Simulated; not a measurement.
# Hf_Si in SiO2 (P3_121), charge +1

Wanted: the geometry of Hf_Si at charge +1 in SiO2 (P3_121), and the states that it brings. We take a cell of 72 host atoms with 1 Si taken out and 1 Hf put in.

Calculated with an electronic-structure code; plane-wave PAW DFT, r2SCAN; relaxation and single points of a defect supercell at fixed charge in a uniform background.

## 1. Set-up

The cell holds 72 atoms: 23 Si, 48 O and 1 Hf. Cell: a = 9.842 Å, b = 9.842 Å, c = 10.833 Å, α = 90.0°, β = 90.0°, γ = 120.0°. It derives from SiO2 (space group P3_121). Nearest the centre at fractional (0.266, 0.266, 0.500): Hf10 at 0.00 Å, O9 at 1.61 Å, O14 at 1.61 Å, O16 at 1.62 Å, O4 at 1.62 Å, Si30 at 3.06 Å, Si38 at 3.06 Å, Si12 at 3.06 Å. The cell carries charge +1.

As a file:

```xyz
72
Lattice="9.8422 0.0000 0.0000 -4.9211 8.5236 0.0000 0.0000 0.0000 10.8331" Properties=species:S:1:pos:R:3 pbc="T T T"
Si    1.3066    2.2631    0.0000
Si   -1.1539    1.9987    3.6110
Si    2.3079    0.0000    1.8055
O     0.3072    1.7610    4.2497
O     0.7818    3.6474    0.6387
O    -1.0891    3.1152    2.4442
O     1.3715    1.1466    1.1668
O     3.2424    0.6144    2.9723
O     2.7678    2.5008    4.7778
Hf    1.3066    2.2631    5.4165
Si   -1.1539    1.9987    9.0276
Si    2.3079    0.0000    7.2220
O     0.3072    1.7610    9.6663
O     0.7818    3.6474    6.0552
O    -1.0891    3.1152    7.8608
O     1.3715    1.1466    6.5833
O     3.2424    0.6144    8.3889
O     2.7678    2.5008   10.1944
Si   -1.1539    6.5249    0.0000
Si   -3.6145    6.2605    3.6110
Si   -0.1527    4.2618    1.8055
O    -2.1533    6.0228    4.2497
O    -1.6787    7.9092    0.6387
O    -3.5496    7.3770    2.4442
O    -1.0891    5.4084    1.1668
O     0.7818    4.8762    2.9723
O     0.3072    6.7626    4.7778
Si   -1.1539    6.5249    5.4165
Si   -3.6145    6.2605    9.0276
Si   -0.1527    4.2618    7.2220
O    -2.1533    6.0228    9.6663
O    -1.6787    7.9092    6.0552
O    -3.5496    7.3770    7.8608
O    -1.0891    5.4084    6.5833
O     0.7818    4.8762    8.3889
O     0.3072    6.7626   10.1944
Si    6.2277    2.2631    0.0000
Si    3.7672    1.9987    3.6110
Si    7.2290    0.0000    1.8055
O     5.2283    1.7610    4.2497
O     5.7029    3.6474    0.6387
O     3.8320    3.1152    2.4442
O     6.2926    1.1466    1.1668
O     8.1635    0.6144    2.9723
O     7.6889    2.5008    4.7778
Si    6.2277    2.2631    5.4165
Si    3.7672    1.9987    9.0276
Si    7.2290    0.0000    7.2220
O     5.2283    1.7610    9.6663
O     5.7029    3.6474    6.0552
O     3.8320    3.1152    7.8608
O     6.2926    1.1466    6.5833
O     8.1635    0.6144    8.3889
O     7.6889    2.5008   10.1944
Si    3.7672    6.5249    0.0000
Si    1.3066    6.2605    3.6110
Si    4.7684    4.2618    1.8055
O     2.7678    6.0228    4.2497
O     3.2424    7.9092    0.6387
O     1.3715    7.3770    2.4442
O     3.8320    5.4084    1.1668
O     5.7029    4.8762    2.9723
O     5.2283    6.7626    4.7778
Si    3.7672    6.5249    5.4165
Si    1.3066    6.2605    9.0276
Si    4.7684    4.2618    7.2220
O     2.7678    6.0228    9.6663
O     3.2424    7.9092    6.0552
O     1.3715    7.3770    7.8608
O     3.8320    5.4084    6.5833
O     5.7029    4.8762    8.3889
O     5.2283    6.7626   10.1944
```

Known beforehand: the electronic dielectric constant, (2.49, 2.49, 2.52), and the static one, (4.64, 4.64, 4.86), computed on the host (DFPT, PBEsol, on the r2SCAN cell), and a cell off the functional's own equilibrium shifts the ionic part.

The cell's shortest repeat is 9.8 Å.

Spin is on, and the cell's moment is fixed at 1 μB.

## 2. Geometry, r2SCAN

Each atom starts 0.05 Å or so off its site in a random direction: a symmetric start keeps its symmetry, and would miss off-centre moves and Jahn–Teller distortions. Forces are taken at one point at (¼, ¼, ¼). The cell holds 1 electron fewer than the neutral one, with a uniform background that keeps it neutral on the whole. The electron count is odd, so at least one spin is unpaired; this run locks the moment at 1 μB.

File qp1_M1.relax/input.yaml:

```yaml
crystal:
  lattice:
    - [4.92110207, 0.0, 0.0]
    - [-2.46055103, 4.2617994, 0.0]
    - [0.0, 0.0, 5.41653476]
  atoms:
    - { symbol: Si, position: [0.53102872, 0.53102872, 0.0] }
    - { symbol: Si, position: [0.0, 0.46897128, 0.66666667] }
    - { symbol: Si, position: [0.46897128, 0.0, 0.33333333] }
    - { symbol: O, position: [0.26903805, 0.413213, 0.78458424] }
    - { symbol: O, position: [0.586787, 0.85582505, 0.11791757] }
    - { symbol: O, position: [0.14417495, 0.73096195, 0.4512509] }
    - { symbol: O, position: [0.413213, 0.26903805, 0.21541576] }
    - { symbol: O, position: [0.73096195, 0.14417495, 0.5487491] }
    - { symbol: O, position: [0.85582505, 0.586787, 0.88208243] }
  supercell: [2, 2, 2]
  defects: [{ substitution: { at: 9, symbol: Hf } }]
total_charge: 1
basis:
  ecutwfc: 500
  xc_grid: 2
hamiltonian:
  xc: r2scan
  pseudopotentials: { kind: paw, paw: { folder: soft_1 } }
kpoints:
  mp_grid: { grid: [1, 1, 1], shift: [0.25, 0.25, 0.25] }
magnetization:
  spin_polarized: true
  initial_magnetization: 1
  spin_locking: { lock_magnetization: hard }
scf:
  occupations: { method: fixed }
  max_iter: 80
output:
  forces: true
  charged_corrections: { epsilon: [2.49, 2.49, 2.52], static_epsilon: [4.64, 4.64, 4.86] }
relax:
  f_tol: 0.02
  max_steps: 80
  random_displacement: { amplitude: 0.05, seed: 6091 }
checkpoint:
  write: "../qp1_M1.relax.run"
  compress: false
  write_wavefunctions: true
  write_every: 100000
```

Run with:

```sh
$ dft run input.yaml --threads 4 --pin off --max-ram 15073MiB --backend cpu --events-out ev --progress --plain --runs-dir out
```

Numbers of over 12 decimals in the logs are rounded to 6 here.

What it wrote:

```text
[... repeated set-up lines and file paths are left out, and long positions are rounded to six places ...]
Warning: This run holds its total moment fixed (magnetization.spin_locking.lock_magnetization: hard) and mixes its density by anderson or broyden (scf.mixing.algorithm, typed or taken by auto). [...]
Engine: dft, aarch64-unknown-linux-gnu
Pseudopotentials: kind: paw
Pseudopotential: Si, paw, valence charge 4, recommended cutoff 500 eV (meta_gga), soft_1/Si.paw
Pseudopotential: O, paw, valence charge 6, recommended cutoff 500 eV (meta_gga), soft_1/O.paw
Pseudopotential: Hf, paw, valence charge 26, recommended cutoff 500 eV (meta_gga), soft_1/Hf.paw
Functional definition: r2SCAN
  parameter k0 = 0.174
  parameter k1 = 0.065
  parameter a1 = 4.9479
  exchange = r2scan_x(k0 = k0, k1 = k1, a1 = a1)
  correlation = r2scan_c
Crystal: 72 atoms, lattice volume = 908.797 Å³
Basis set: ecut = 500 eV, 23025 PW (Γ), exchange–correlation on 144×144×160 points (8 copies of the dense FFT grid, shifted against one another)
Bands: 275, of which v1, the nominal top of the filled ones, is band 203 counted from 1 (202 counted from 0)
Symmetry: 1 space group operations
k-points: 1
Non-local potential: Si, projectors of the file, l = 0: 2, l = 1: 2, l = 2: 1
Non-local potential: O, projectors of the file, l = 0: 2, l = 1: 2, l = 2: 1
Non-local potential: Hf, projectors of the file, l = 0: 3, l = 1: 2, l = 2: 2, l = 3: 3
PAW form: soft (Blöchl's): semilocal exchange-correlation on the pseudo side does not see the compensation charge
PAW frozen core: Si, regenerated for the run's functional (the file was generated under x = pbe(κ = 0.804, μ = 0.219515), c = pbe(β = 0.066725))
PAW frozen core: O, regenerated for the run's functional (the file was generated under x = pbe(κ = 0.804, μ = 0.219515), c = pbe(β = 0.066725))
PAW frozen core: Hf, regenerated for the run's functional (the file was generated under x = pbe(κ = 0.804, μ = 0.219515), c = pbe(β = 0.066725))
PAW one-centre angular grid: Si, 302 points (default); XC on 160 Gauss nodes
PAW one-centre angular grid: O, 302 points (default); XC on 160 Gauss nodes
PAW one-centre angular grid: Hf, 974 points (default); XC on 224 Gauss nodes
Initial density: superposition of atomic densities (chi_scale 0.1, normalization cell, long waves kept (reshape's long-wave potential 0.86 eV rms))
Starting moments: Σ|m| = 1 μB on 72 of 72 sites
Initial wavefunctions: pseudopotential atomic-orbital guess
Functional: x = r2scan, c = r2scan; τ floored in thin density (d = 2e-4 eV/Å³)
SCF iter   1: F=—  HF=-57870.921807 eV  |F-HF|=—  |Δ(HF+E_count)|=         —  Δρ=7.79e-2 (↑7.70e-2 ↓7.79e-2)  dr2=4.03e2  dr2_τ=7.26e0  dr2_m=1.92e-1  M=1.000 μB ∫|m|=1.068 μB  β_m=1.20  ethr=3.10e-3  ⟨swp⟩=4.0  Hψ=2176  notcnv=0  defer=140
preconditioner: auto → Resta (q_TF=auto, 2.384 Å⁻¹)  ε∞=2.7  [insulator: Δε(μ)=0.031 eV  Ē_g=18.186 eV  n_scr=212 (ndim 8)  ℏωp=23.9 eV  f_vac=0.006  ε∞_Penn≈2.7]
spin=Collinear: Resta preconditioning applied to the charge; magnetization (m = ρ↑ − ρ↓) channel mixes plain (no charge-response kernel on spin).
SCF iter   2: F=—  HF=-57814.125370 eV  |F-HF|=—  |Δ(HF+E_count)|=    5.68e1  Δρ=4.15e-2 (↑3.80e-2 ↓4.15e-2)  dr2=5.90e1  dr2_τ=1.96e0  dr2_m=5.18e-1  M=1.000 μB ∫|m|=1.245 μB  β_m=1.20  ethr=3.10e-3  ⟨swp⟩=4.0  Hψ=1605  notcnv=0  defer=137  κ⁻¹=1.0e0(r=1)
SCF iter   3: F=—  HF=-57806.171495 eV  |F-HF|=—  |Δ(HF+E_count)|=    7.95e0  Δρ=2.35e-2 (↑2.17e-2 ↓2.35e-2)  dr2=1.70e1  dr2_τ=2.95e-1  dr2_m=3.81e-1  M=1.000 μB ∫|m|=1.222 μB  β_m=1.20  ethr=3.10e-3  ⟨swp⟩=3.0  Hψ=983  notcnv=0  defer=139  κ⁻¹=9.0e-2(r=2)
SCF iter   4: F=—  HF=-57804.920899 eV  |F-HF|=—  |Δ(HF+E_count)|=    1.25e0  Δρ=1.76e-2 (↑1.37e-2 ↓1.76e-2)  dr2=5.30e0  dr2_τ=1.23e-1  dr2_m=3.61e-1  M=1.000 μB ∫|m|=1.282 μB  β_m=1.20  ethr=3.10e-3  ⟨swp⟩=3.0  Hψ=864  notcnv=0  defer=140  κ⁻¹=2.9e-2(r=3)
SCF iter   5: F=—  HF=-57805.017516 eV  |F-HF|=—  |Δ(HF+E_count)|=   9.66e-2  Δρ=1.23e-2 (↑1.03e-2 ↓1.23e-2)  dr2=2.27e0  dr2_τ=6.14e-2  dr2_m=1.73e-1  M=1.000 μB ∫|m|=1.210 μB  β_m=1.20  ethr=1.31e-3  ⟨swp⟩=2.0  Hψ=571  notcnv=0  defer=140  κ⁻¹=1.1e-2(r=4)
SCF iter   6: F=—  HF=-57805.296776 eV  |F-HF|=—  |Δ(HF+E_count)|=   2.79e-1  Δρ=1.21e-2 (↑7.34e-3 ↓1.21e-2)  dr2=2.02e0  dr2_τ=4.25e-2  dr2_m=2.09e-1  M=1.000 μB ∫|m|=1.270 μB  β_m=1.20  ethr=5.60e-4  ⟨swp⟩=3.5  Hψ=624  notcnv=0  defer=141  κ⁻¹=5.4e-3(r=5)
SCF iter   7: F=—  HF=-57805.313303 eV  |F-HF|=—  |Δ(HF+E_count)|=   1.65e-2  Δρ=6.95e-3 (↑5.44e-3 ↓6.95e-3)  dr2=1.03e0  dr2_τ=1.60e-2  dr2_m=3.07e-2  M=1.000 μB ∫|m|=1.212 μB  β_m=1.20  ethr=4.98e-4  ⟨swp⟩=2.0  Hψ=724  notcnv=0  defer=141  κ⁻¹=8.5e-4(r=6)
SCF iter   8: F=—  HF=-57805.567080 eV  |F-HF|=—  |Δ(HF+E_count)|=   2.54e-1  Δρ=1.11e-2 (↑2.16e-3 ↓1.11e-2)  dr2=1.76e0  dr2_τ=3.18e-2  dr2_m=2.48e-1  M=1.000 μB ∫|m|=1.257 μB  β_m=1.20  ethr=2.54e-4  ⟨swp⟩=3.0  Hψ=826  notcnv=0  defer=141  κ⁻¹=2.8e-4(r=7)
SCF iter   9: F=—  HF=-57805.491144 eV  |F-HF|=—  |Δ(HF+E_count)|=   7.59e-2  Δρ=6.60e-3 (↑1.49e-3 ↓6.60e-3)  dr2=6.31e-1  dr2_τ=1.08e-2  dr2_m=9.21e-2  M=1.000 μB ∫|m|=1.201 μB  β_m=1.20  ethr=2.54e-4  ⟨swp⟩=2.0  Hψ=727  notcnv=0  defer=141  κ⁻¹=2.1e-4(r=8)
SCF iter  10: F=—  HF=-57805.492808 eV  |F-HF|=—  |Δ(HF+E_count)|=   1.66e-3  Δρ=4.73e-3 (↑1.13e-3 ↓4.73e-3)  dr2=4.02e-1  dr2_τ=5.82e-3  dr2_m=4.35e-2  M=1.000 μB ∫|m|=1.186 μB  β_m=1.20  ethr=1.56e-4  ⟨swp⟩=3.0  Hψ=421  notcnv=0  defer=141  κ⁻¹=1.7e-3(r=8)
SCF iter  11: F=—  HF=-57805.488038 eV  |F-HF|=—  |Δ(HF+E_count)|=   4.77e-3  Δρ=3.99e-3 (↑7.00e-4 ↓3.99e-3)  dr2=2.81e-1  dr2_τ=3.89e-3  dr2_m=3.17e-2  M=1.000 μB ∫|m|=1.176 μB  β_m=1.20  ethr=9.92e-5  ⟨swp⟩=1.5  Hψ=415  notcnv=0  defer=141  κ⁻¹=1.4e-3(r=8)
SCF iter  12: F=—  HF=-57805.493025 eV  |F-HF|=—  |Δ(HF+E_count)|=   4.99e-3  Δρ=5.11e-3 (↑4.00e-4 ↓5.11e-3)  dr2=4.41e-1  dr2_τ=5.72e-3  dr2_m=5.44e-2  M=1.000 μB ∫|m|=1.186 μB  β_m=1.20  ethr=6.95e-5  ⟨swp⟩=2.5  Hψ=494  notcnv=0  defer=141  κ⁻¹=7.5e-4(r=8)
SCF iter  13: F=—  HF=-57805.484251 eV  |F-HF|=—  |Δ(HF+E_count)|=   8.77e-3  Δρ=5.80e-4 (↑2.98e-4 ↓5.80e-4)  dr2=4.69e-3  dr2_τ=7.99e-5  dr2_m=6.07e-4  M=1.000 μB ∫|m|=1.157 μB  β_m=1.20  ethr=6.95e-5  ⟨swp⟩=1.0  Hψ=490  notcnv=0  defer=136  κ⁻¹=3.0e-4(r=8)
SCF iter  14: F=—  HF=-57805.485745 eV  |F-HF|=—  |Δ(HF+E_count)|=   1.49e-3  Δρ=1.44e-3 (↑2.23e-4 ↓1.44e-3)  dr2=3.45e-2  dr2_τ=4.63e-4  dr2_m=4.15e-3  M=1.000 μB ∫|m|=1.159 μB  β_m=1.20  ethr=1.16e-6  ⟨swp⟩=2.0  Hψ=619  notcnv=0  defer=139  κ⁻¹=8.9e-5(r=8)
[...]
relax step  12: F+E_penalty+E_count = -57820.14387267 eV  Δ(F+E_penalty+E_count) = -5.688e-4 eV  max|allowed force component| = 1.069e-2 eV/Å  Δτ_max = 0.0034 Å  (10 SCF iters, dr2 threshold 5.59e-6 eV, accepted)
iter 1 solved again at ethr=4.83e-11 eV; its pass at ethr=3.10e-3 eV (dr2=1.96e-7 eV) is discarded
SCF iter   1: F=—  HF=-57820.143873 eV  |F-HF|=—  |Δ(HF+E_count)|=         —  Δρ=3.08e-6 (↑1.75e-6 ↓3.08e-6)  dr2=1.94e-7  dr2_τ=2.76e-9  dr2_m=1.18e-8  M=1.000 μB ∫|m|=1.176 μB  β_m=1.20  ethr=4.83e-11  ⟨swp⟩=1.0  Hψ=1250  notcnv=0  defer=132
SCF iter   2: F=—  HF=-57820.143873 eV  |F-HF|=—  |Δ(HF+E_count)|=   8.80e-9  Δρ=2.20e-6 (↑1.43e-6 ↓2.20e-6)  dr2=5.80e-8  dr2_τ=2.20e-9  dr2_m=1.28e-8  M=1.000 μB ∫|m|=1.176 μB  β_m=1.20  ethr=2.47e-11  ⟨swp⟩=2.0  Hψ=1405  notcnv=0  κ⁻¹=1.0e0(r=1)
SCF iter   3: F=—  HF=-57820.143873 eV  |F-HF|=—  |Δ(HF+E_count)|=   1.85e-8  Δρ=1.44e-6 (↑1.00e-6 ↓1.44e-6)  dr2=4.61e-8  dr2_τ=6.53e-10  dr2_m=1.99e-9  M=1.000 μB ∫|m|=1.176 μB  β_m=1.20  ethr=1.43e-11  ⟨swp⟩=3.0  Hψ=1047  notcnv=0  κ⁻¹=3.3e-2(r=2)
SCF iter   4: F=—  HF=-57820.143873 eV  |F-HF|=—  |Δ(HF+E_count)|=   1.28e-8  Δρ=1.50e-6 (↑7.27e-7 ↓1.50e-6)  dr2=4.16e-8  dr2_τ=6.72e-10  dr2_m=3.71e-9  M=1.000 μB ∫|m|=1.176 μB  β_m=1.20  ethr=1.14e-11  ⟨swp⟩=3.0  Hψ=1130  notcnv=0  κ⁻¹=1.9e-2(r=3)
SCF iter   5: F=—  HF=-57820.143873 eV  |F-HF|=—  |Δ(HF+E_count)|=   1.21e-8  Δρ=5.26e-7 (↑2.95e-7 ↓5.26e-7)  dr2=5.05e-9  dr2_τ=1.16e-10  dr2_m=5.93e-10  M=1.000 μB ∫|m|=1.176 μB  β_m=1.20  ethr=1.03e-11  ⟨swp⟩=3.0  Hψ=1051  notcnv=0  κ⁻¹=1.5e-2(r=4)
SCF iter   6: F=-57820.143873 eV  HF=-57820.143873 eV  |F-HF|=8.88e-10  |Δ(HF+E_count)|=   2.26e-9  Δρ=3.23e-7 (↑1.74e-7 ↓3.23e-7)  dr2=2.64e-9  dr2_τ=2.84e-11  dr2_m=1.30e-10  M=1.000 μB ∫|m|=1.176 μB  ethr=1.25e-12  ⟨swp⟩=2.0  Hψ=963  notcnv=0
SCF 13 converged in 6 iterations: F = -57820.143873 eV  dr2 = 2.64e-9
relax step  13: F+E_penalty+E_count = -57820.14387277 eV  Δ(F+E_penalty+E_count) = -1.052e-7 eV  max|allowed force component| = 1.063e-2 eV/Å  Δτ_max = 0.0000 Å  (6 SCF iters, accepted)
NSCF: frozen V_eff on 1 k-points
the band table was solved once a step of the walk had ended and its energy, with any forces and stress, was formed, with the checks that follow a solve (2860 applications of the Hamiltonian). They found nothing against the state; [...]
iter 1 solved again at ethr=1.00e-12 eV; its pass at ethr=3.10e-3 eV (dr2=2.73e-9 eV) is discarded
SCF iter   1: F=—  HF=-57820.143873 eV  |F-HF|=—  |Δ(HF+E_count)|=         —  Δρ=3.24e-7 (↑1.75e-7 ↓3.24e-7)  dr2=2.66e-9  dr2_τ=2.85e-11  dr2_m=1.30e-10  M=1.000 μB ∫|m|=1.176 μB  β_m=1.20  ethr=1.00e-12  ⟨swp⟩=2.0  Hψ=1935  notcnv=0
SCF iter   2: F=-57820.143873 eV  HF=-57820.143873 eV  |F-HF|=5.82e-11  |Δ(HF+E_count)|=  2.91e-11  Δρ=2.79e-7 (↑1.48e-7 ↓2.79e-7)  dr2=1.07e-9  dr2_τ=3.06e-11  dr2_m=2.26e-10  M=1.000 μB ∫|m|=1.176 μB  ethr=1.00e-12  ⟨swp⟩=2.0  Hψ=880  notcnv=0
SCF 14 converged in 2 iterations: F = -57820.143873 eV  dr2 = 1.07e-9
NSCF: frozen V_eff on 1 k-points
the band table was solved once a step of the walk had ended and its energy, with any forces and stress, was formed, with the checks that follow a solve (1894 applications of the Hamiltonian). They found nothing against the state; [...]
SCF converged after 2 iterations
Stability not checked: this state was not tested for a lower state beside it, because the mixer in use, unlike msr1, does not test its closes by its own steps (another_mixer; see scf.mixing.algorithm and scf.lower_state_search)
Magnetization: 1.0000 μB (203.0000 up, 202.0000 down)
Absolute magnetization: 1.1766 μB (∫|ρ↑−ρ↓|, with the PAW one-centre terms)
Spin contamination: 0.0008 ħ² per cell (⟨S²⟩ above its minimum at these occupations)
Per-site moments (μB) at R_I (Å): [(-0.000704566, 0.666943), (-0.000817994, 0.661355), (-0.000314244, 0.664437), [... 69 left out ...]
Free energy (F): -57820.143873 eV
Harris-Foulkes:  -57820.143873 eV  (|F-HF|=5.82e-11)
Internal energy: -57820.143873 eV  (E = F + TS)
E sigma→0 (E₀):  -57820.143873 eV
Fermi energy:    2.281432 (↑ 2.234520, ↓ 2.281432) eV
--- Per-component energies (eV) ---
  E_band       = -2173.970484
  E_kinetic    = 9742.675962
  E_local      = -33357.301292  (includes V_loc(G=0)·N_el)
  E_nonlocal   = 3029.456307
  E_hartree    = 13390.579373
  E_xc         = -4909.989457
  E_vxc        = -6437.150539  (∫ρ·V_xc dr)
  E_paw        = -27605.708627  (= ΣΔE_a)
  E_vpaw       = -2332.932479  (= ΣTr[D̂ρ^β])
  E_aug_tail   = 0.013634  (compensation charges beyond the density's cutoff)
  E_vtau       = 400.109583  (kinetic-family band-sum trace: ∫τ·v_τ [+ j·A + Jᵃ·Aᵃ] dr)
  E_ewald      = -18106.900192
  E_core_change = -2.969581  (= ΣΔE_core)
  E_smearing   = -0.000000  (= −TS)
  E_closure    = 0.000000  (closes the sum)
  E_deformation_potential = 12.201789  (in the stress; not in F)
  Σ components = -57820.143873   (vs F -57820.143873, Δ=0.00e0)
--- Forces (eV/Å), atoms counted from 1 ---
  atom   1  Si     0.00384698    -0.00100133    -0.00263471
  atom   2  Si     0.00804674    -0.00306935     0.00235871
  [... 1 atom left out ...]
  atom   4  O     -0.00226416     0.00001514     0.00160157
  [... 4 atoms left out ...]
  atom   9  O     -0.00102615    -0.00203932    -0.00050179
  atom  10  Hf    -0.00182950    -0.00092366    -0.00303913
  [... 1 atom left out ...]
  atom  12  Si    -0.00029158     0.00483565    -0.00141057
  [... 1 atom left out ...]
  atom  14  O      0.00161281    -0.00130724     0.00018472
  [... 1 atom left out ...]
  atom  16  O      0.00396715    -0.00327387    -0.00030627
  [... 13 atoms left out ...]
  atom  30  Si     0.00041254     0.00395212     0.00506487
  [... 1 atom left out ...]
  atom  32  O     -0.00449543     0.00383129     0.00572411
  [... 5 atoms left out ...]
  atom  38  Si    -0.00182675     0.00528178    -0.00351498
  [... 34 atoms left out ...]
  max |Σ_I F_I| component: 1.08e-3 eV/Å
--- Charged-cell corrections in eV (Makov–Payne, q = +1.000 e, ε = [4.640, 4.640, 4.860]) ---
  F (periodic)     = -57820.143873  (uncorrected; the corrections below are reported, never added to it)
  E_corr1          = +0.447975  (monopole, q²α_M/2ε̄L, of the cell on which ε is isotropic)
  F Makov-Payne    = -57819.695898  (F + E_corr1; no measured alignment; for a localised charge, not one spread in a band: unchecked)
  no potential alignment in this run, which stands beside a crystal: run the host's input off dft write-host-input, and read the two finished runs by dft place-levels (neither reads a slab, a wire or a sheet, whose cell leaves a vacuum)
--- Band table (eV) ---
  k-point 0 ↑: bands = ["-58.6104", "-26.9394", "-26.9032", "-26.8948", [... 267 left out ...] "15.0566", "15.1089", "15.1277", "15.1874"]
  k-point 0 ↓: bands = ["-58.6142", "-26.9429", "-26.9078", "-26.9001", [... 267 left out ...] "15.0634", "15.1170", "15.1386", "15.1972"]
--- Relaxed structure (13 steps of the walk, 11 accepted, 0 SCFs on fresh bases) ---
  F+E_penalty+E_count = -57820.14387277 eV   max|allowed force component| = 1.063e-2 eV/Å
  atoms:
    - { symbol: Si, position: [0.272926, 0.272963, 0.000584] }
    - { symbol: Si, position: [-0.004871, 0.228771, 0.322649] }
    [... 1 atom left out ...]
    - { symbol: O, position: [0.132873, 0.199220, 0.369685] }
    [... 4 atoms left out ...]
    - { symbol: O, position: [0.478260, 0.311856, 0.434769] }
    - { symbol: Hf, position: [0.284430, 0.283695, 0.501914] }
    [... 1 atom left out ...]
    - { symbol: Si, position: [0.229211, -0.005608, 0.678273] }
    [... 1 atom left out ...]
    - { symbol: O, position: [0.309757, 0.477546, 0.563686] }
    [... 1 atom left out ...]
    - { symbol: O, position: [0.200895, 0.134973, 0.636321] }
    [... 13 atoms left out ...]
    - { symbol: Si, position: [0.229796, 0.521642, 0.674396] }
    [... 1 atom left out ...]
    - { symbol: O, position: [0.290805, 0.941951, 0.557880] }
    [... 5 atoms left out ...]
    - { symbol: Si, position: [0.520471, 0.229348, 0.324789] }
    [... 34 atoms left out ...]
```

Run time: 16 min. Hardware: 4 threads of Arm Neoverse V1, shared host; peak memory 3.8 GiB.

Step by step:

| step | energy less that of the first step (eV) | largest force component (eV/Å) |
| --- | --- | --- |
| 1 | 0.0000 | 27.1243 |
| 2 | -10.7550 | 6.8155 |
| 3 | -13.9282 | 2.6608 |
| 4 | -14.5654 | 0.5278 |
| 5 | -14.5051 | 0.3831 |
| 6 | -14.6444 | 0.1410 |
| 7 | -14.6505 | 0.0752 |
| 8 | -14.6465 | 0.3601 |
| 9 | -14.6560 | 0.0400 |
| 10 | -14.6572 | 0.0589 |
| 11 | -14.6572 | 0.0747 |
| 12 | -14.6578 | 0.0107 |
| 13 | -14.6578 | 0.0106 |

Relaxation steps 5, 8 were tried and not accepted.

The atoms that moved most (Å, from the sites as typed, ahead of the random displacement, the mean shift of all atoms taken out):

```csv
atom,dx,dy,dz,length
O9,0.407,0.158,-0.072,0.443
O14,-0.081,0.424,0.048,0.434
O16,-0.056,0.004,0.306,0.311
O34,-0.198,0.174,0.130,0.294
O42,0.194,-0.126,-0.168,0.285
O40,0.233,-0.102,-0.120,0.281
O35,-0.198,0.096,0.153,0.268
O4,0.023,-0.062,-0.248,0.257
```

The largest force component ends at 0.0106 eV/Å, within the tolerance of 0.02 eV/Å. The energy fell by 14.66 eV, counted from the randomly displaced start.

Neighbours of Hf10 at the end:

```csv
atom,distance (Å)
O14,1.917
O9,1.928
O4,1.931
O16,1.933
Si12,3.241
Si30,3.244
Si38,3.257
Si2,3.261
```

(Part 1 of 2 ends here.)

[Logs are printed without paths, hosts, clocks, repeated set-up lines and the standing remarks that a program may print on its own settings, such as how far it seeks lower states.]

[Hosts, paths, dates, database ids (printed as entryN), source tags and the programs' standing remarks are cut or masked in the printed files.]

[A defect's name tells the site on which it was built; relaxed atoms can leave that site.]

[For some hosts the program warned that the k-mesh of the response run may be too coarse for force constants and the static dielectric constant; such warnings are not shown here.]
